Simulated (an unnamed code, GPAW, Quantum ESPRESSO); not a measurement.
**The (100) face of LiPb (slab Li4Pb3): surface electronic structure**

How far below the vacuum do the levels of the (100) face of LiPb (slab Li4Pb3) lie, and where along the normal do they sit?

Main program and level: unnamed code, Quantum ESPRESSO 7.5 and GPAW 26.7.0; DFT, PBEsol, plane-wave PAW, default files, scalar-relativistic, in the first sound run; inputs show where later runs differ.

### 1. Starting point

The cell holds 7 atoms: 4 Li and 3 Pb. Cell: a = 3.542 Å, b = 3.542 Å, c = 23.626 Å, α = 90.0°, β = 90.0°, γ = 90.0°. It derives from LiPb. How the cell was made: not stoichiometric; both faces alike. Regions: L1, 1 atom (1 Li); L2, 1 atom (1 Pb); L3, 1 atom (1 Li); mid, 1 atom (1 Pb); rest, 3 atoms (2 Li and 1 Pb). Vacuum lies along c.

### 2. Relaxing the atoms

The cut or typed positions aren't at rest, and spectra shift with geometry, so the relaxation comes first. 3 atoms are held to stand for the bulk.

File input.yaml:

```yaml
crystal:
  lattice:
    - [3.5418427564, 0.0, 0.0]
    - [0.0, 3.5418427564, 0.0]
    - [0.0, 0.0, 23.6255282692]
  atoms:
    - { symbol: Li, position: [0.5, 0.5, 0.724873877] }
    - { symbol: Pb, position: [1.0, 1.0, 0.649915918] }
    - { symbol: Li, position: [0.5, 0.5, 0.574957959] }
    - { symbol: Pb, position: [1.0, 1.0, 0.5] }
    - { symbol: Li, position: [0.5, 0.5, 0.425042041] }
    - { symbol: Pb, position: [1.0, 1.0, 0.350084082] }
    - { symbol: Li, position: [0.5, 0.5, 0.275126123] }
kpoints:
  mp_grid: { grid: [8, 8, 1] }
scf:
  occupations: { method: fermi_dirac, width: 0.05 }
  n_extra_bands: 8
hamiltonian:
  xc: pbesol
  pseudopotentials: { kind: paw }
output:
  forces: true
  write_potential: true
  volumetric_format: []
relax:
  f_tol: 0.03
  max_steps: 45
  constraints: [{ sites: [2, 3, 4] }]
```

Launch:

```sh
> dft run input.yaml --threads 4 --pin off --max-ram 12288MiB --backend cpu --events-out ev --progress --plain --runs-dir out
```

Numbers of over 12 decimals in the logs are rounded to 6 here.

What it wrote:

```text
scf.n_extra_bands = 8 over 27 filled bands (N_el = 54.0): the run solves 35 bands
Engine: dft, x86_64-unknown-linux-gnu
Pseudopotentials: kind: paw
Pseudopotential: Li, paw, valence charge 3, recommended cutoff 420 eV (normal), Li.paw
Pseudopotential: Pb, paw, valence charge 14, recommended cutoff 420 eV (normal), Pb.paw
Functional definition: PBEsol
  exchange = pbesol_x
  correlation = pbesol_c
Crystal: 7 atoms, lattice volume = 296.374 Å³
Basis set: ecut = 420 eV, 5795 PW (Γ), exchange–correlation on 48×48×320 points (8 copies of the dense FFT grid, shifted against one another)
Bands: 35, of which v1, the nominal top of the filled ones, is band 27 counted from 1 (26 counted from 0)
Symmetry: 16 space group operations
Space group: P4/mmm (ITA 123), of the structure as read, at distance tolerance 6.7e-5 Å
k-points: 15 of 64
Non-local potential: Li, projectors of the file, l = 0: 3, l = 1: 2, l = 2: 1
Non-local potential: Pb, projectors of the file, l = 0: 2, l = 1: 2, l = 2: 2, l = 3: 2
PAW form: soft (Blöchl's): semilocal exchange-correlation on the pseudo side does not see the compensation charge
PAW frozen core: Pb, regenerated for the run's functional, and the local potential with it (the file was generated under x = pbe(κ = 0.804, μ = 0.219515), c = pbe(β = 0.066725))
PAW one-centre angular grid: Li, 110 points (default); XC on 64 Gauss nodes
PAW one-centre angular grid: Pb, 590 points (default); XC on 64 Gauss nodes
Initial density: superposition of atomic densities (neutral atoms: chi_scale 0, normalization atom), corrected by the library's trained network
Initial wavefunctions: pseudopotential atomic-orbital guess
Functional: x = pbesol(κ = 0.804, μ = 0.123457), c = pbesol(β = 0.046)
SCF iter   1: F=—  HF=-36078.064325 eV  |F-HF|=—  |Δ(HF+E_count)|=         —  Δρ=2.18e-3  dr2=2.06e-1  ethr=1.77e-3  ⟨swp⟩=9.8  Hψ=2952  notcnv=0  defer=3
preconditioner: auto → LDOS  [insulator: Δε(μ)=0.150 eV  Ē_g=14.736 eV  σ=0.050 eV  W_gap=0.54  n_scr=42 (ndim 8)  ℏωp=14.6 eV  f_vac=0.432  D(μ)=3.50/eV (n_scr^D=10)  ε∞_Penn≈2.0  β→1.0]
SCF iter   2: F=—  HF=-36078.052356 eV  |F-HF|=—  |Δ(HF+E_count)|=   1.20e-2  Δρ=1.42e-3  dr2=1.68e-1  ethr=3.81e-4  ⟨swp⟩=3.1  Hψ=791  notcnv=0  defer=23
SCF iter   3: F=—  HF=-36078.041529 eV  |F-HF|=—  |Δ(HF+E_count)|=   1.08e-2  Δρ=2.74e-4  dr2=1.19e-3  ethr=3.10e-4  ⟨swp⟩=2.3  Hψ=606  notcnv=0  defer=23
SCF iter   4: F=—  HF=-36078.041498 eV  |F-HF|=—  |Δ(HF+E_count)|=   3.05e-5  Δρ=1.09e-4  dr2=2.74e-4  ethr=2.20e-6  ⟨swp⟩=2.0  Hψ=668  notcnv=0  defer=22
SCF iter   5: F=—  HF=-36078.041493 eV  |F-HF|=—  |Δ(HF+E_count)|=   5.10e-6  Δρ=4.01e-5  dr2=9.06e-5  ethr=5.08e-7  ⟨swp⟩=1.4  Hψ=508  notcnv=0  defer=22
SCF iter   6: F=-36078.041481 eV  HF=-36078.041487 eV  |F-HF|=6.72e-6  |Δ(HF+E_count)|=   5.75e-6  Δρ=9.71e-6  dr2=8.16e-6  ethr=4.17e-8  ⟨swp⟩=9.5  Hψ=3850  notcnv=0
SCF 1 converged in 6 iterations: F = -36078.041481 eV  dr2 = 8.16e-6
  greatest PAW one-centre occupation: 0.999 electrons in one spin orbital (limit 2), on the Li atom at site 4 (counted from 0), in its partial waves of l = 0
relax step   1: F+E_penalty+E_count = -36078.04148056 eV  Δ(F+E_penalty+E_count) = +0.000e0 eV  max|allowed force component| = 3.143e-1 eV/Å  Δτ_max = 0.0000 Å  (6 SCF iters, dr2 threshold 2.25e-5 eV, accepted)
Initial density: handed on by an earlier stage of this run
Initial wavefunctions: those handed on with the density
iter 1 solved again at ethr=6.59e-5 eV; its pass at ethr=3.10e-3 eV (dr2=3.56e-2 eV) is discarded
SCF iter   1: F=—  HF=-36078.127177 eV  |F-HF|=—  |Δ(HF+E_count)|=         —  Δρ=1.97e-3  dr2=4.32e-2  ethr=6.59e-5  ⟨swp⟩=1.5  Hψ=1928  notcnv=0  defer=26
eigensolver tolerance schedule calibrated: the retry pair's looser diagonalisation under-reported the residual by θ = 0.18 (0.11/decade); ethr = c·dr2/N_el runs at the constant in force after the calibration composes with the one it found (an armed cap, an earlier calibration), c = 8.9e-2
preconditioner: auto → LDOS  [metal: Δε(μ)=0.069 eV  Ē_g=14.836 eV  σ=0.050 eV  W_gap=0.32  n_scr=42 (ndim 8)  ℏωp=14.6 eV  f_vac=0.446  D(μ)=2.80/eV (n_scr^D=8)  β→1.0]
SCF iter   2: F=—  HF=-36078.123506 eV  |F-HF|=—  |Δ(HF+E_count)|=   3.67e-3  Δρ=8.49e-4  dr2=6.43e-3  ethr=6.59e-5  ⟨swp⟩=3.3  Hψ=921  notcnv=0  defer=26
SCF iter   3: F=—  HF=-36078.123428 eV  |F-HF|=—  |Δ(HF+E_count)|=   7.79e-5  Δρ=6.41e-4  dr2=2.58e-3  ethr=1.06e-5  ⟨swp⟩=2.1  Hψ=900  notcnv=0  defer=26
SCF iter   4: F=—  HF=-36078.122853 eV  |F-HF|=—  |Δ(HF+E_count)|=   5.75e-4  Δρ=1.18e-4  dr2=1.37e-4  ethr=4.26e-6  ⟨swp⟩=2.0  Hψ=832  notcnv=0  defer=26
SCF iter   5: F=—  HF=-36078.122827 eV  |F-HF|=—  |Δ(HF+E_count)|=   2.58e-5  Δρ=3.18e-5  dr2=1.26e-5  ethr=2.27e-7  ⟨swp⟩=2.0  Hψ=763  notcnv=0  defer=26
SCF iter   6: F=-36078.122826 eV  HF=-36078.122826 eV  |F-HF|=1.72e-7  |Δ(HF+E_count)|=   7.38e-7  Δρ=8.77e-6  dr2=4.09e-7  ethr=1.02e-8  ⟨swp⟩=10.7  Hψ=3829  notcnv=0
SCF 2 converged in 6 iterations: F = -36078.122826 eV  dr2 = 4.09e-7
  Residual-converged pass: ⟨swp⟩=1.1  Hψ=586  notcnv=0  max |occ|·‖R‖ = 7.0e-9 eV (tolerance 1.0e-8 eV)  dr2=4.09e-7  dr2_onsite=1.48e-8  max |Δocc| = 4.6e-11
  greatest PAW one-centre occupation: 1.000 electrons in one spin orbital (limit 2), on the Li atom at site 6 (counted from 0), in its partial waves of l = 0
relax step   2: F+E_penalty+E_count = -36078.12282614 eV  Δ(F+E_penalty+E_count) = -8.135e-2 eV  max|allowed force component| = 9.106e-2 eV/Å  Δτ_max = 0.1949 Å  (6 SCF iters, dr2 threshold 6.17e-6 eV, accepted)
SCF iter   1: F=—  HF=-36078.154527 eV  |F-HF|=—  |Δ(HF+E_count)|=         —  Δρ=3.11e-3  dr2=1.95e-1  ethr=9.19e-4  ⟨swp⟩=6.0  Hψ=1686  notcnv=0  defer=14
preconditioner: auto → LDOS  [metal: Δε(μ)=0.099 eV  Ē_g=14.950 eV  σ=0.050 eV  W_gap=0.46  n_scr=42 (ndim 8)  ℏωp=14.6 eV  f_vac=0.462  D(μ)=2.56/eV (n_scr^D=8)  β→1.0]
SCF iter   2: F=—  HF=-36078.134428 eV  |F-HF|=—  |Δ(HF+E_count)|=   2.01e-2  Δρ=5.86e-4  dr2=3.34e-3  ethr=3.61e-4  ⟨swp⟩=2.8  Hψ=756  notcnv=0  defer=29
SCF iter   3: F=—  HF=-36078.134927 eV  |F-HF|=—  |Δ(HF+E_count)|=   4.99e-4  Δρ=1.45e-4  dr2=1.82e-4  ethr=6.19e-6  ⟨swp⟩=2.2  Hψ=713  notcnv=0  defer=29
SCF iter   4: F=—  HF=-36078.135024 eV  |F-HF|=—  |Δ(HF+E_count)|=   9.71e-5  Δρ=9.82e-5  dr2=7.21e-5  ethr=3.37e-7  ⟨swp⟩=2.0  Hψ=840  notcnv=0  defer=29
SCF iter   5: F=—  HF=-36078.135041 eV  |F-HF|=—  |Δ(HF+E_count)|=   1.67e-5  Δρ=3.80e-5  dr2=1.08e-5  ethr=1.33e-7  ⟨swp⟩=2.0  Hψ=805  notcnv=0  defer=29
SCF iter   6: F=—  HF=-36078.135041 eV  |F-HF|=—  |Δ(HF+E_count)|=   1.64e-7  Δρ=5.27e-6  dr2=1.25e-7  ethr=2.01e-8  ⟨swp⟩=2.0  Hψ=792  notcnv=0  defer=29
SCF iter   7: F=-36078.135041 eV  HF=-36078.135041 eV  |F-HF|=1.30e-8  |Δ(HF+E_count)|=   3.03e-8  Δρ=2.12e-6  dr2=1.91e-8  ethr=1.85e-10  ⟨swp⟩=9.6  Hψ=3558  notcnv=0
SCF 3 converged in 7 iterations: F = -36078.135041 eV  dr2 = 1.91e-8
relax step   3: F+E_penalty+E_count = -36078.13504102 eV  Δ(F+E_penalty+E_count) = -1.221e-2 eV  max|allowed force component| = 3.521e-2 eV/Å  Δτ_max = 0.1725 Å  (7 SCF iters, accepted)
SCF iter   1: F=—  HF=-36078.139255 eV  |F-HF|=—  |Δ(HF+E_count)|=         —  Δρ=8.12e-4  dr2=1.38e-2  ethr=2.44e-4  ⟨swp⟩=4.6  Hψ=1246  notcnv=0  defer=29
preconditioner: auto → LDOS  [metal: Δε(μ)=0.132 eV  Ē_g=14.809 eV  σ=0.050 eV  W_gap=0.46  n_scr=42 (ndim 8)  ℏωp=14.6 eV  f_vac=0.458  D(μ)=3.14/eV (n_scr^D=10)  β→1.0]
SCF iter   2: F=—  HF=-36078.137740 eV  |F-HF|=—  |Δ(HF+E_count)|=   1.51e-3  Δρ=1.83e-4  dr2=8.05e-4  ethr=2.56e-5  ⟨swp⟩=1.8  Hψ=699  notcnv=0  defer=29
SCF iter   3: F=—  HF=-36078.137752 eV  |F-HF|=—  |Δ(HF+E_count)|=   1.20e-5  Δρ=4.47e-5  dr2=1.43e-5  ethr=1.49e-6  ⟨swp⟩=2.0  Hψ=580  notcnv=0  defer=29
SCF iter   4: F=—  HF=-36078.137773 eV  |F-HF|=—  |Δ(HF+E_count)|=   2.03e-5  Δρ=2.73e-5  dr2=7.87e-6  ethr=2.64e-8  ⟨swp⟩=2.1  Hψ=803  notcnv=0  defer=29
SCF iter   5: F=—  HF=-36078.137772 eV  |F-HF|=—  |Δ(HF+E_count)|=   4.55e-7  Δρ=7.60e-6  dr2=5.33e-7  ethr=1.46e-8  ⟨swp⟩=2.0  Hψ=785  notcnv=0  defer=29
SCF iter   6: F=-36078.137772 eV  HF=-36078.137772 eV  |F-HF|=1.83e-8  |Δ(HF+E_count)|=   4.22e-8  Δρ=2.96e-6  dr2=3.46e-8  ethr=1.85e-10  ⟨swp⟩=9.9  Hψ=3628  notcnv=0
SCF 4 converged in 6 iterations: F = -36078.137772 eV  dr2 = 3.46e-8
relax step   4: F+E_penalty+E_count = -36078.13777223 eV  Δ(F+E_penalty+E_count) = -2.731e-3 eV  max|allowed force component| = 6.713e-3 eV/Å  Δτ_max = 0.0466 Å  (6 SCF iters, accepted)
NSCF: frozen V_eff on 15 k-points
the band table was solved once a step of the walk had ended and its energy, with any forces and stress, was formed, with the checks that follow a solve (2908 applications of the Hamiltonian). They found nothing against the state; the energy, forces and stress were not computed again (output.eigenvalues in the input reference)
WARN: The output density's exchange-correlation potential varies sharply where the density is thin. Do not read a vacuum level from v_tot or v_xc, or from such a field of the output density. On a cell that repeats whose density bears no net charge and no dipole along the vacuum's axis use v_es (v_loc + v_h of the components); under efield.dipole_correction with no amplitude use v_es + v_field, which holds any externa [...]
SCF converged after 6 iterations
Free energy (F): -36078.137772 eV
Harris-Foulkes:  -36078.137772 eV  (|F-HF|=1.83e-8)
Internal energy: -36078.112443 eV  (E = F + TS)
E sigma→0 (E₀):  -36078.125107 eV
Entropy (-TS):   -0.025330 eV (-3.619 meV/atom)
Fermi energy:    2.308810 eV
--- Per-component energies (eV) ---
  E_band       = -806.364490
  E_kinetic    = 958.698082
  E_local      = -28507.875611  (includes V_loc(G=0)·N_el)
  E_nonlocal   = 921.673659
  E_hartree    = 13667.631132
  E_xc         = -697.816489
  E_vxc        = -451.631082  (∫ρ·V_xc dr)
  E_paw        = -30850.803207  (= ΣΔE_a)
  E_vpaw       = -1062.478013  (= ΣTr[D̂ρ^β])
  E_aug_tail   = 0.000205  (compensation charges beyond the density's cutoff)
  E_ewald      = 8430.193435
  E_core_change = 0.186350  (= ΣΔE_core)
  E_smearing   = -0.025330  (= −TS)
  E_closure    = 0.000000  (closes the sum)
  Σ components = -36078.137772   (vs F -36078.137772, Δ=0.00e0)
--- Forces (eV/Å), atoms counted from 1 ---
  atom   1  Li     0.00000000     0.00000000     0.00671325
  atom   2  Pb     0.00000000     0.00000000    -0.00052778
  atom   3  Li     0.00000000     0.00000000    -0.03164637
  atom   4  Pb     0.00000000     0.00000000     0.00000000
  atom   5  Li     0.00000000     0.00000000     0.03164637
  atom   6  Pb     0.00000000     0.00000000     0.00052778
  atom   7  Li     0.00000000     0.00000000    -0.00671325
  max |Σ_I F_I| component: 8.67e-19 eV/Å
--- Band table (eV; the first three rows and the last of 15) ---
  k-point 0: bands = [... 23 lower, 0.2898, 1.9389, 3.3624, 4.2751, 4.7752, 4.7752, 5.1491, 5.3167, ... 4 higher]
  k-point 1: bands = [... 23 lower, 0.4399, 2.1055, 3.2557, 3.5300, 3.7181, 4.4710, 4.4952, 4.9911, ... 4 higher]
  k-point 2: bands = [... 23 lower, 0.8503, 1.0404, 1.4498, 2.1198, 2.6153, 4.0186, 4.9477, 5.6110, ... 4 higher]
  k-point 14: bands = [... 23 lower, -0.2372, 0.2919, 0.2919, 1.2247, 1.2247, 2.4291, 4.2436, 4.6654, ... 4 higher]
--- Relaxed structure (4 steps of the walk, 4 accepted, 0 SCFs on fresh bases) ---
  F+E_penalty+E_count = -36078.13777223 eV   max|allowed force component| = 6.713e-3 eV/Å
  atoms:
    - { symbol: Li, position: [0.5, 0.5, 0.711298] }
    - { symbol: Pb, position: [1.0, 1.0, 0.647563] }
    - { symbol: Li, position: [0.5, 0.5, 0.574957959] }
    - { symbol: Pb, position: [1.0, 1.0, 0.5] }
    - { symbol: Li, position: [0.5, 0.5, 0.425042] }
    - { symbol: Pb, position: [1.0, 1.0, 0.352437] }
    - { symbol: Li, position: [0.5, 0.5, 0.288702] }
```

It took 6.9 s on 4 threads of Intel Xeon Platinum 8375C at 2.90GHz (Ice Lake), shared host; peak memory 0.92 GiB.

Relaxation path:

| step | energy less that of the first step (eV) | largest force component (eV/Å) |
| --- | --- | --- |
| 1 | 0.0000 | 0.3143 |
| 2 | -0.0813 | 0.0911 |
| 3 | -0.0936 | 0.0352 |
| 4 | -0.0963 | 0.0067 |

Forces are held to the 16 operations that the run works with; a distortion that breaks them can't arise in this run.

The atoms that moved most (Å):

| atom | dx | dy | dz | length |
| --- | --- | --- | --- | --- |
| Li1 | 0.000 | 0.000 | -0.321 | 0.321 |
| Li7 | 0.000 | 0.000 | 0.321 | 0.321 |
| Pb2 | 0.000 | 0.000 | -0.056 | 0.056 |
| Pb6 | 0.000 | 0.000 | 0.056 | 0.056 |

This step gave:

* free energy: -36078.1378 eV
* energy at zero smearing: -36078.1251 eV
* smearing term TS: 0.02533 eV
* Fermi energy: 2.309 eV
* symmetry operations: 16
* work function, upper face: 2.9 eV
* work function, lower face: 2.9 eV

The relaxation ends 14 meV an atom lower, with a largest force component of 0.0067 eV/Å on the free atoms.

(Part 1 of 9 ends here.)

[Logs are printed without paths, hosts, clocks, repeated set-up lines and the standing remarks that a program may print on its own settings, such as how far it seeks lower states.]

[Hosts, paths, dates, database ids (printed as entryN), source tags and the programs' standing remarks are cut or masked in the printed files.]

[Maps of the electrostatic potential energy from the unnamed code leave out the sawtooth potential of an applied field or a dipole correction, so their vacuum need not be flat; work functions include it.]
